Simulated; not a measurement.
```
BN (F-43m): relaxing the cell for a phonon run
1.0
     0.00000    1.79027    1.79027
     1.79027    0.00000    1.79027
     1.79027    1.79027    0.00000
B N
1 1
Direct
  0.00000 0.00000 0.00000
  0.75000 0.75000 0.75000
# method: DFT LDA, scalar-relativistic, plane waves, PAW
# program: unnamed code
# settings of one run: cutoff 420 eV, 12×12×12 k-mesh, fixed occupations
# cost: 4 runs, 3 s in all on 4 threads of Arm Neoverse V2, shared host (the runs of this entry)
# space group after relaxation (within 0.01 Å): F-43m
# lattice constant a: 3.581 Å
# lattice constant b: 3.581 Å
# lattice constant c: 3.581 Å
# volume per atom: 5.74 Å³
# gap on the k-mesh: 4.39 eV
```

[Logs are printed without paths, hosts, clocks, repeated set-up lines and the standing remarks that a program may print on its own settings, such as how far it seeks lower states.]

[Hosts, paths, dates, database ids (printed as entryN), source tags and the programs' standing remarks are cut or masked in the printed files.]
